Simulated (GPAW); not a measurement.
# P K-edge XANES of KPF6 (R-3), part 2 of 3

Aim: the near-edge shape at the P K edge of KPF6 (R-3), and what the core hole does to it.

GPAW 26.7.0; X-ray absorption from dipole matrix elements to empty bands, plane-wave PAW LDA.

So far. Step 2 (The field without a hole): The mesh shows a gap of 7.28 eV, so the hole is first treated in a charged cell, without the excited electron. Step 3 (Spectrum without a core hole, P atom 2): Main maxima below 24 eV (height): 4.6 eV (1.18), 7.3 eV (7.37) and 21.0 eV (0.46). A K edge sees empty p states on the absorber.

**5. Spectrum with FCH, P atom 2**

The holes are 7.0 Å apart. In GPAW the data set carries the hole's charge, so charge=0 means a charged cell and charge=-1 a neutral one. The excited electron is left out and a uniform background balances the charge. After the field has converged, empty bands are computed with the density fixed and the dipole matrix elements are summed.

The input, xas.py:

```python
import numpy as np
from ase import Atoms
from ase.parallel import parprint, paropen
from gpaw import GPAW, PW, FermiDirac, Mixer, MixerDif, setup_paths
from gpaw.test import gen
setup_paths.insert(0, '.')
gen('P', name='fch1s', xcname='LDA', corehole=(1, 0, 1), write_xml=True)
from gpaw.mpi import world
world.barrier()

atoms = Atoms('K3P3F18',
    cell=[[0, 0, 6.98278427],
     [7.11852126, 0, 0],
     [-3.55926063, 6.16482025, 0]],
    scaled_positions=[[0.5, 0, 0],
     [0.83333333, 0.66666667, 0.33333333],
     [0.16666667, 0.33333333, 0.66666667],
     [0, 0, 0],
     [0.33333333, 0.66666667, 0.33333333],
     [0.66666667, 0.33333333, 0.66666667],
     [0.46814847, 0.45466101, 0.20463995],
     [0.8014818, 0.12132768, 0.53797328],
     [0.13481514, 0.78799434, 0.87130662],
     [0.53185153, 0.20463995, 0.74997894],
     [0.86518486, 0.87130662, 0.08331227],
     [0.1985182, 0.53797328, 0.41664561],
     [0.53185153, 0.25002106, 0.45466101],
     [0.86518486, 0.91668773, 0.78799434],
     [0.1985182, 0.58335439, 0.12132768],
     [0.53185153, 0.54533899, 0.79536005],
     [0.86518486, 0.21200566, 0.12869338],
     [0.1985182, 0.87867232, 0.46202672],
     [0.46814847, 0.74997894, 0.54533899],
     [0.8014818, 0.41664561, 0.87867232],
     [0.13481514, 0.08331227, 0.21200566],
     [0.46814847, 0.79536005, 0.25002106],
     [0.8014818, 0.46202672, 0.58335439],
     [0.13481514, 0.12869338, 0.91668773]],
    pbc=True)
atoms.calc = calc = GPAW(legacy_gpaw=True, mode=PW(500), xc='LDA', setups={3: 'fch1s'},
    kpts={'size': (2, 2, 2), 'gamma': True}, occupations=FermiDirac(0.02),
    charge=0, mixer=Mixer(0.1, 5, 50), maxiter=150,
    convergence={'density': 0.0001}, txt='scf.txt')
energy = atoms.get_potential_energy() + calc.get_reference_energy()
ef = calc.get_fermi_level()
out = dict(energy=energy, fermi=ef, forces=atoms.get_forces().tolist())
parprint(f'all-electron energy {energy:.4f} eV, Fermi level {ef:.4f} eV')
ev = np.array([[calc.get_eigenvalues(k, s) for k in range(len(calc.get_ibz_k_points()))] for s in range(calc.get_number_of_spins())])
out['homo'], out['lumo'], out['counts'] = ev[ev < ef].max(), ev[ev > ef].min(), sorted(set((ev < ef).sum((0, 2)).tolist()))
out['filled'] = (ev[:, 0] < ef).sum(1).tolist()

from ase.units import Ha
from gpaw.xas import dipole_matrix_elements
nb = int(calc.get_number_of_electrons() / 2) + 185
top, nb = nb, nb + 8 + nb // 12
nscf = calc.fixed_density(kpts={'size': (3, 3, 3), 'gamma': True}, nbands=nb,
    convergence={'bands': top, 'eigenstates': 1e-5}, maxiter=60, txt='nscf.txt')
cell = atoms.cell.array
ops = [cell.T @ U.T @ np.linalg.inv(cell.T) for U in nscf.wfs.kd.symmetry.op_scc]
filled = [84]  # bands filled in the ground state, by spin
E = np.arange(-6, 34, 0.1)
fwhm = np.interp(E, [4, 25], [0.9, 3.5])
Y, X, zero, highest = 0, 0, 1e9, 1e9
for spin in range(nscf.get_number_of_spins()):
    wfs = nscf.wfs
    A = dipole_matrix_elements(wfs.setups[3])
    eps = np.zeros((wfs.kd.nibzkpts, nb))
    d = np.zeros((3, A.shape[1], wfs.kd.nibzkpts, nb), complex)
    for kpt in wfs.kpt_u:
        if kpt.s == spin and 3 in kpt.P_ani:
            eps[kpt.k] = kpt.eps_n * Ha
            d[:, :, kpt.k] = (kpt.weight * wfs.nspins / 2) ** 0.5 * np.inner(A, kpt.P_ani[3])
    world.sum(eps)
    world.sum(d)
    T = np.einsum('amkn,bmkn->abkn', d, d.conj()).real
    T = sum(np.einsum('ai,ijkn,bj->abkn', R, T, R) for R in ops) / len(ops)
    empty = np.ones_like(eps, bool) & (np.arange(nb) >= filled[spin])
    zero, highest = min(zero, eps[empty].min()), min(highest, eps[:, top - 1].min())
    lines = [(eps, T, empty)] if spin == 0 else lines + [(eps, T, empty)]
for eps, T, empty in lines:
    f = np.einsum('aakn->akn', T).reshape(3, -1)
    x = eps.ravel() - zero
    w = np.interp(x, E, fwhm) / 2.35482
    g = np.exp(-0.5 * ((E[:, None] - x) / w) ** 2) / (w * (2 * np.pi) ** 0.5)
    Y = Y + (f * empty.ravel()) @ g.T
    X = X + (f * ~empty.ravel()) @ g.T
out.update(E=E.round(2).tolist(), xas=Y.tolist(), xes=X.tolist(), zero=zero, valid=highest - zero, nk=len(eps), nb=nb)
for i in range(0, len(E), 10):
    parprint(f'{E[i]:7.2f}', *(f'{v:10.3e}' for v in Y[:, i]))
import json
with paropen('out.json', 'w') as f:
    json.dump(out, f)
```

Started as:

```sh
OMP_NUM_THREADS=1 mpirun -n 4 gpaw python xas.py
```

Numbers of over 12 decimals in the logs are rounded to 6 here.

Log:

```text
Input parameters:
  convergence: {density: 0.0001}
  kpts: {gamma: True,
         size: (2, 2, 2)}
  maxiter: 150
  mixer: {backend: pulay,
          beta: 0.1,
          method: separate,
          nmaxold: 5,
          weight: 50}
  mode: {ecut: 500.0,
         name: pw}
  occupations: {fixmagmom: False,
                name: fermi-dirac,
                width: 0.02}
  setups: {3: fch1s}

Initialize ...

[... PAW data sets ...]

Reference energy: -123263.524488  # eV

Spin-paired calculation

[... convergence settings ...]
Symmetries present (total): 2
  [... symmetry matrices ...]

8 k-points: 2 x 2 x 2 Monkhorst-Pack grid + [1/4,1/4,1/4]
8 k-points in the irreducible part of the Brillouin zone
       k-points in crystal coordinates                weights
   0:     0.00000000    0.00000000    0.00000000          1/8
   1:     0.00000000    0.00000000    0.50000000          1/8
   2:     0.00000000    0.50000000    0.00000000          1/8
   3:     0.00000000    0.50000000    0.50000000          1/8
   4:     0.50000000    0.00000000    0.00000000          1/8
   5:     0.50000000    0.00000000    0.50000000          1/8
   6:     0.50000000    0.50000000    0.00000000          1/8
   7:     0.50000000    0.50000000    0.50000000          1/8

Wave functions: Plane wave expansion
  Cutoff energy: 500.000 eV
  Number of coefficients (min, max): 7766, 7784
  Pulay-stress correction: 0.000000 eV/Ang^3 (de/decut=0.000000)
  Using FFTW library
  Wavefunction extrapolation:
    Improved wavefunction reuse through dual PAW basis

Occupation numbers: Fermi-Dirac:
  width: 0.0200  # eV

Eigensolver
   Davidson(niter=2)

Densities:
  Coarse grid: 40*40*40 grid
  Fine grid: 80*80*80 grid
  Total Charge: 1.000000

Density mixing:
  Method: separate
  Backend: pulay
  Linear mixing parameter: 0.1
  old densities: 5
  Width of damping distribution: 1.1
  Damping of long wavelength oscillations: 50

[... Hamiltonian set-up ...]
Number of atoms: 24
Number of atomic orbitals: 99
Number of bands in calculation: 99
Number of valence electrons: 168
Bands to converge: occupied

... initialized

Initializing position-dependent things.

Density initialized from atomic densities
Creating initial wave functions:
  99 bands from LCAO basis set

                F        F
                  F
            F  P       K
             F  F  F        F
               F       F

           F K K    F FP  F
                    F     F
             F        F

             P

Atomic positions and initial magnetic moments

Positions:
   0 K      0.000000    0.000000    3.491392    ( 0.0000,  0.0000,  0.0000)
   1 K      3.559261    2.054940    5.818987    ( 0.0000,  0.0000,  0.0000)
   2 K     -0.000000    4.109880    1.163797    ( 0.0000,  0.0000,  0.0000)
   3 P      0.000000    0.000000    0.000000    ( 0.0000,  0.0000,  0.0000)
   4 P      3.559261    2.054940    2.327595    ( 0.0000,  0.0000,  0.0000)
   5 P     -0.000000    4.109880    4.655190    ( 0.0000,  0.0000,  0.0000)
   6 F      2.508147    1.261569    3.268980    ( 0.0000,  0.0000,  0.0000)
[...]
21 F      4.771897    1.541335    3.268980    ( 0.0000,  0.0000,  0.0000)
  22 F      1.212637    3.596275    5.596575    ( 0.0000,  0.0000,  0.0000)
  23 F     -2.346624    5.651215    0.941385    ( 0.0000,  0.0000,  0.0000)

Unit cell:
           periodic     x           y           z      points  spacing
  1. axis:    yes    0.000000    0.000000    6.982784    40     0.1746
  2. axis:    yes    7.118521    0.000000    0.000000    40     0.1541
  3. axis:    yes   -3.559261    6.164820    0.000000    40     0.1541

  Lengths:   6.982784   7.118521   7.118521
  Angles:  120.000000  90.000000  90.000000

Effective grid spacing dv^(1/3) = 0.1685

iter:   1  -142.816459
iter:   2  -139.636763   -1.37  -1.18
iter:   3  -135.937914   -0.72  -1.27
iter:   4  -136.417940   -1.41  -1.58
iter:   5  -135.850310   -1.45  -1.79
iter:   6  -135.822354   -3.37  -2.43
iter:   7  -135.811044c  -3.51  -2.66
iter:   8  -135.811964c  -3.53  -2.99
iter:   9  -135.809603c  -3.87  -3.03
iter:  10  -135.809545c  -6.03  -3.49
iter:  11  -135.809482c  -4.89  -3.56
iter:  12  -135.809437c  -4.93  -3.81
iter:  13  -135.809411c  -6.93  -3.92
iter:  14  -135.809405c  -7.05  -4.12c
iter:  15  -135.809400c  -6.46  -4.24c
iter:  16  -135.809399c  -7.46c -4.64c

Converged after 16 iterations.

Dipole moment: (0.000000, 0.000000, -0.000000) |e|*Ang

Energy contributions relative to reference atoms: (reference = -123263.524488)

Kinetic:        +72.163691
Potential:      -70.746168
External:        +0.000000
XC:            -138.587992
Entropy (-ST):   -0.000000
Local:           +1.361070
SIC:             +0.000000
--------------------------
Free energy:   -135.809399
Extrapolated:  -135.809399

Showing only first 2 kpts
 Kpt  Band  Eigenvalues  Occupancy
  0    82     -0.55456    2.00000
  0    83     -0.31737    2.00000
  0    84      3.73982    0.00000
  0    85      7.30729    0.00000

  1    82     -0.54607    2.00000
  1    83     -0.44853    2.00000
  1    84      3.84661    0.00000
[...]
Fermi level: 0.66428

Gap: 4.057 eV
Transition (v -> c):
  (s=0, k=0, n=83, [0.00, 0.00, 0.00]) -> (s=0, k=0, n=84, [0.00, 0.00, 0.00])
No difference between direct/indirect transitions

Forces in eV/Ang:
  0 K     0.00000    0.00000    0.00000
  1 K     0.00000   -0.00000   -0.14022
  2 K    -0.00000    0.00000    0.14022
  3 P     0.00000    0.00000    0.00000
  4 P    -0.00000    0.00000    0.58517
  5 P     0.00000   -0.00000   -0.58517
  6 F    -0.19683   -0.13741    0.08963
[...]
21 F     0.21738   -0.10176    0.08964
 22 F     0.29264   -0.12567    0.31465
 23 F    -0.76743    0.35225   -0.60779
Scalar-relativistic atomic LDA calculation for P (Phosphorus, Z=15)
Core hole in 1s state (1s occupation: 1.0)
450 radial gridpoints.
|------------------------------------------------|
|------------------------------------------------|
[... the atom generator's iteration count ...]

Energy contributions:
-------------------------
Kinetic:     +261.768075
XC:           -17.966184
Potential:   -505.274962
-------------------------
Total:       -261.473071

state      eigenvalue         ekin         rmax
-----------------------------------------------
1s^1.0 :   -82.316117   109.824186        0.067
2s^2.0 :    -7.841975    17.549438        0.402
2p^6.0 :    -6.203561    17.373857        0.327
3s^2.0 :    -0.984498     2.880452        1.418
3p^3.0 :    -0.625684     2.280322        1.541
-----------------------------------------------
(units: Bohr and Hartree)

Generating PAW setup
Kinetic energy of the core from tauc = 249.749155
Cutoffs:
rc(s)=1.800
rc(p)=1.800
rc(d)=1.800
rc(vbar)=1.620
rc(comp)=1.800
rc(nct)=1.800

Kinetic energy of the core states: 249.166204
Charge: 1.0
Core electrons: 9.0
Valence electrons: 5.0
Pseudo-core charge: 0.082129
Shape function alpha=3.086
Pseudo-electron charge 5.474914
state    eigenvalue         norm
--------------------------------
3s(2) :    -0.984498     1.193424
*s    :     0.015502
3p(3) :    -0.625684     1.001979
*p    :     0.374316
*d    :     0.000000
--------------------------------

Diagonalizing with gridspacing h=0.050

state   all-electron     PAW
-------------------------------
3s:      -0.984498    -0.984928
3p:      -0.625684    -0.626173
*d:                   -0.152187
*f:                   -0.017358
-------------------------------
all-electron energy -123399.3339 eV, Fermi level 0.6643 eV
[...]
31.00  2.309e-06  2.309e-06  2.758e-06
  32.00  2.470e-06  2.470e-06  3.039e-06
  33.00  2.675e-06  2.675e-06  3.048e-06
```

The job ended after 6.6 min (4 MPI ranks of Arm Neoverse V2, shared host; peak memory 0.73 GiB; 26 min of CPU time).

The P K spectrum, P atom 2, full core hole (charged cell) (energy from the lowest empty level; intensity scaled to a mean of 1 over the first 20 eV; polarised curves are means over the symmetry-equivalent atoms):

```csv
E (eV),isotropic,ε ⊥ c,ε ∥ c
-2.0,0.00,0.00,0.00
-1.5,0.00,0.00,0.00
-1.0,0.00,0.00,0.00
-0.5,0.00,0.00,0.00
0.0,0.00,0.00,0.00
0.5,0.00,0.00,0.00
1.0,0.00,0.00,0.00
1.5,0.00,0.00,0.00
2.0,0.00,0.00,0.00
2.5,0.01,0.01,0.01
3.0,0.50,0.54,0.43
3.5,6.05,6.43,5.30
4.0,15.51,15.69,15.15
4.5,8.82,8.37,9.72
5.0,1.54,1.39,1.84
5.5,0.31,0.26,0.41
6.0,0.37,0.34,0.43
6.5,0.54,0.59,0.44
7.0,0.64,0.74,0.42
7.5,0.67,0.72,0.57
8.0,0.59,0.56,0.67
8.5,0.41,0.34,0.54
9.0,0.23,0.19,0.32
9.5,0.14,0.13,0.18
10.0,0.11,0.11,0.12
10.5,0.10,0.10,0.09
11.0,0.08,0.08,0.08
11.5,0.07,0.07,0.07
12.0,0.07,0.07,0.07
12.5,0.07,0.08,0.06
13.0,0.08,0.09,0.06
13.5,0.09,0.10,0.06
14.0,0.11,0.12,0.09
14.5,0.14,0.14,0.15
15.0,0.18,0.16,0.22
15.5,0.22,0.18,0.30
16.0,0.26,0.22,0.34
16.5,0.28,0.25,0.34
17.0,0.28,0.27,0.31
17.5,0.27,0.28,0.26
18.0,0.26,0.28,0.22
18.5,0.24,0.26,0.20
19.0,0.24,0.25,0.21
19.5,0.24,0.24,0.23
20.0,0.24,0.24,0.25
20.5,0.26,0.25,0.27
21.0,0.28,0.27,0.29
21.5,0.31,0.31,0.30
22.0,0.33,0.35,0.31
22.5,0.36,0.38,0.31
23.0,0.37,0.40,0.31
23.5,0.37,0.40,0.31
24.0,0.35,0.38,0.30
24.5,0.33,0.35,0.28
25.0,0.30,0.32,0.27
25.5,0.28,0.29,0.26
26.0,0.26,0.26,0.25
26.5,0.25,0.25,0.25
27.0,0.25,0.25,0.25
27.5,0.25,0.25,0.26
28.0,0.27,0.26,0.27
28.5,0.28,0.28,0.28
29.0,0.30,0.30,0.30
29.5,0.32,0.31,0.32
30.0,0.33,0.32,0.35
30.5,0.35,0.33,0.38
31.0,0.36,0.34,0.41
31.5,0.38,0.35,0.43
32.0,0.39,0.37,0.45
```

Main maxima below 24 eV (height): 4.1 eV (15.57) and 7.5 eV (0.67). 

The hole costs E(hole) − E(ground) = 2151.12 eV, and the lowest empty level of the hole cell on the spectrum's mesh lies at 3.74 eV, which puts the zero at 2154.86 eV. One term is added: -15.84 eV, since the hole is spin-paired here and a spin-polarised one costs that much less in the free atom (computed apart). The photon energy is then 2139.02 eV. The functional and the charged cell's background leave an error in such absolute values: in the free atom LDA prices this hole 8.5 eV below PBE (computed apart), and PBE is itself good to a few eV.

**6. Excitation energy, P atom 2**

With the excited electron kept in the cell the system stays neutral, and the energy difference is an excitation energy by itself. In a small cell that electron takes up a good share of the lowest empty band, or all of one, which shifts the value from the true onset. Here the hole and the electron are spin-polarised, as in the real final state.

Changed against the first core-hole run: core hole from spin-paired to spin-polarised, with the smearing that suits a partly filled band.

The input, scf.py:

```python
import numpy as np
from ase import Atoms
from ase.parallel import parprint, paropen
from gpaw import GPAW, PW, FermiDirac, Mixer, MixerDif, setup_paths
from gpaw.test import gen
setup_paths.insert(0, '.')
gen('P', name='fch1s', xcname='LDA', corehole=(1, 0, 1), write_xml=True)
from gpaw.mpi import world
world.barrier()

atoms = Atoms('K3P3F18',
    cell=[[0, 0, 6.98278427],
     [7.11852126, 0, 0],
     [-3.55926063, 6.16482025, 0]],
    scaled_positions=[[0.5, 0, 0],
     [0.83333333, 0.66666667, 0.33333333],
     [0.16666667, 0.33333333, 0.66666667],
     [0, 0, 0],
     [0.33333333, 0.66666667, 0.33333333],
     [0.66666667, 0.33333333, 0.66666667],
     [0.46814847, 0.45466101, 0.20463995],
     [0.8014818, 0.12132768, 0.53797328],
     [0.13481514, 0.78799434, 0.87130662],
     [0.53185153, 0.20463995, 0.74997894],
     [0.86518486, 0.87130662, 0.08331227],
     [0.1985182, 0.53797328, 0.41664561],
     [0.53185153, 0.25002106, 0.45466101],
     [0.86518486, 0.91668773, 0.78799434],
     [0.1985182, 0.58335439, 0.12132768],
     [0.53185153, 0.54533899, 0.79536005],
     [0.86518486, 0.21200566, 0.12869338],
     [0.1985182, 0.87867232, 0.46202672],
     [0.46814847, 0.74997894, 0.54533899],
     [0.8014818, 0.41664561, 0.87867232],
     [0.13481514, 0.08331227, 0.21200566],
     [0.46814847, 0.79536005, 0.25002106],
     [0.8014818, 0.46202672, 0.58335439],
     [0.13481514, 0.12869338, 0.91668773]],
    magmoms=[0.0, 0.0, 0.0, 1.0, 0.0, 0.0, 0.0, 0.0, 0.0, 0.0, 0.0, 0.0, 0.0, 0.0, 0.0, 0.0, 0.0, 0.0, 0.0, 0.0, 0.0, 0.0, 0.0, 0.0],
    pbc=True)
atoms.calc = calc = GPAW(legacy_gpaw=True, mode=PW(500), xc='LDA', setups={3: 'fch1s'},
    kpts={'size': (2, 2, 2), 'gamma': True}, occupations=FermiDirac(0.04),
    charge=-1, mixer=MixerDif(0.1, 5, 50), maxiter=150,
    convergence={'density': 0.0001}, txt='scf.txt')
energy = atoms.get_potential_energy() + calc.get_reference_energy()
ef = calc.get_fermi_level()
out = dict(energy=energy, fermi=ef, forces=atoms.get_forces().tolist(), magmoms=atoms.get_magnetic_moments().tolist())
parprint(f'all-electron energy {energy:.4f} eV, Fermi level {ef:.4f} eV')
ev = np.array([[calc.get_eigenvalues(k, s) for k in range(len(calc.get_ibz_k_points()))] for s in range(calc.get_number_of_spins())])
out['homo'], out['lumo'], out['counts'] = ev[ev < ef].max(), ev[ev > ef].min(), sorted(set((ev < ef).sum((0, 2)).tolist()))
out['filled'] = (ev[:, 0] < ef).sum(1).tolist()
import json
with paropen('out.json', 'w') as f:
    json.dump(out, f)
```

Started as:

```sh
OMP_NUM_THREADS=1 mpirun -n 4 gpaw python scf.py
```

Log:

```text
Input parameters:
  charge: -1
  convergence: {density: 0.0001}
  kpts: {gamma: True,
         size: (2, 2, 2)}
  maxiter: 150
  mixer: {backend: pulay,
          beta: 0.1,
          method: difference,
          nmaxold: 5,
          weight: 50}
  mode: {ecut: 500.0,
         name: pw}
  occupations: {fixmagmom: False,
                name: fermi-dirac,
                width: 0.04}
  setups: {3: fch1s}

[...]
3s(2) :    -0.984498     1.193424
*s    :     0.015502
3p(3) :    -0.625684     1.001979
*p    :     0.374316
*d    :     0.000000
--------------------------------

Diagonalizing with gridspacing h=0.050

state   all-electron     PAW
-------------------------------
3s:      -0.984498    -0.984928
3p:      -0.625684    -0.626173
*d:                   -0.152187
*f:                   -0.017358
-------------------------------
all-electron energy -123410.5856 eV, Fermi level 5.6714 eV
[key lines of the parts left out:]
Converged after 18 iterations.
Dipole moment: (0.000000, 0.000000, -0.000000) |e|*Ang
Free energy:   -147.062669
Fermi level: 5.67136
```

Elapsed: 2.1 min, on 4 MPI ranks; peak memory 0.5 GiB.

The total-energy difference is 2139.87 eV.

**7. Reference energy of the cell**

The cell and mesh change for the next run, so it gets a reference energy of its own.

The input, scf.py:

```python
import numpy as np
from ase import Atoms
from ase.parallel import parprint, paropen
from gpaw import GPAW, PW, FermiDirac, Mixer, MixerDif, setup_paths
from gpaw.test import gen
setup_paths.insert(0, '.')
gen('P', name='nch1s', xcname='LDA', corehole=(1, 0, 0), write_xml=True)
from gpaw.mpi import world
world.barrier()

atoms = Atoms('KPF6',
    cell=[[3.55926063, 2.05494008, 2.32759476],
     [-3.55926063, 2.05494008, 2.32759476],
     [0, -4.10988016, 2.32759476]],
    scaled_positions=[[0.5, 0.5, 0.5],
     [0, 0, 0],
     [0.92280948, 0.21812741, 0.26350852],
     [0.73649148, 0.07719052, 0.78187259],
     [0.78187259, 0.73649148, 0.07719052],
     [0.07719052, 0.78187259, 0.73649148],
     [0.21812741, 0.26350852, 0.92280948],
     [0.26350852, 0.92280948, 0.21812741]],
    pbc=True)
atoms.calc = calc = GPAW(legacy_gpaw=True, mode=PW(500), xc='LDA', setups={1: 'nch1s'},
    kpts={'size': (3, 3, 3), 'gamma': True}, occupations=FermiDirac(0.02),
    charge=0, mixer=Mixer(0.1, 5, 50), maxiter=150,
    convergence={'density': 0.0001}, txt='scf.txt')
energy = atoms.get_potential_energy() + calc.get_reference_energy()
ef = calc.get_fermi_level()
out = dict(energy=energy, fermi=ef, forces=atoms.get_forces().tolist())
parprint(f'all-electron energy {energy:.4f} eV, Fermi level {ef:.4f} eV')
ev = np.array([[calc.get_eigenvalues(k, s) for k in range(len(calc.get_ibz_k_points()))] for s in range(calc.get_number_of_spins())])
out['homo'], out['lumo'], out['counts'] = ev[ev < ef].max(), ev[ev > ef].min(), sorted(set((ev < ef).sum((0, 2)).tolist()))
out['filled'] = (ev[:, 0] < ef).sum(1).tolist()
import json
with paropen('out.json', 'w') as f:
    json.dump(out, f)
```

Log:

```text
Input parameters:
  convergence: {density: 0.0001}
  kpts: {gamma: True,
         size: (3, 3, 3)}
  maxiter: 150
  mixer: {backend: pulay,
          beta: 0.1,
          method: separate,
          nmaxold: 5,
          weight: 50}
  mode: {ecut: 500.0,
         name: pw}
  occupations: {fixmagmom: False,
                name: fermi-dirac,
                width: 0.02}
  setups: {1: nch1s}

Initialize ...

[...]
--------------------------------
3s(2) :    -0.515028     1.126397
*s    :     0.484972
3p(3) :    -0.205646     1.006802
*p    :     0.794354
*d    :     0.000000
--------------------------------

Diagonalizing with gridspacing h=0.050

state   all-electron     PAW
-------------------------------
3s:      -0.515028    -0.515337
3p:      -0.205646    -0.205904
*d:                    0.038554
*f:                    0.072541
-------------------------------
all-electron energy -41850.1526 eV, Fermi level 2.0477 eV
[key lines of the parts left out:]
Converged after 17 iterations.
Dipole moment: (0.000000, -0.000000, -0.000000) |e|*Ang
Free energy:    -43.124054
Fermi level: 2.04767
```

Run time: 9.5 s. Hardware: 4 MPI ranks; peak memory 0.2 GiB; 37 s of CPU time.

Reference energy: -41850.153 eV with the cores included.

(Continued in part 3 of 3.)

[Banner, clock and machine lines of the logs are left out without a mark of their own.]

[Logs are printed without paths, hosts, clocks, repeated set-up lines and the standing remarks that a program may print on its own settings, such as how far it seeks lower states.]

[Hosts, paths, dates, database ids (printed as entryN), source tags and the programs' standing remarks are cut or masked in the printed files.]

[Lists of maxima count a maximum above −3 eV only where it reaches 4 % of the highest in the window and stands out from its surroundings by 2 % of it (1.5 % where it reaches 55 %); shoulders and weaker maxima are passed over, and of the rest the first, up to two pre-edge ones and the few strongest are named.]
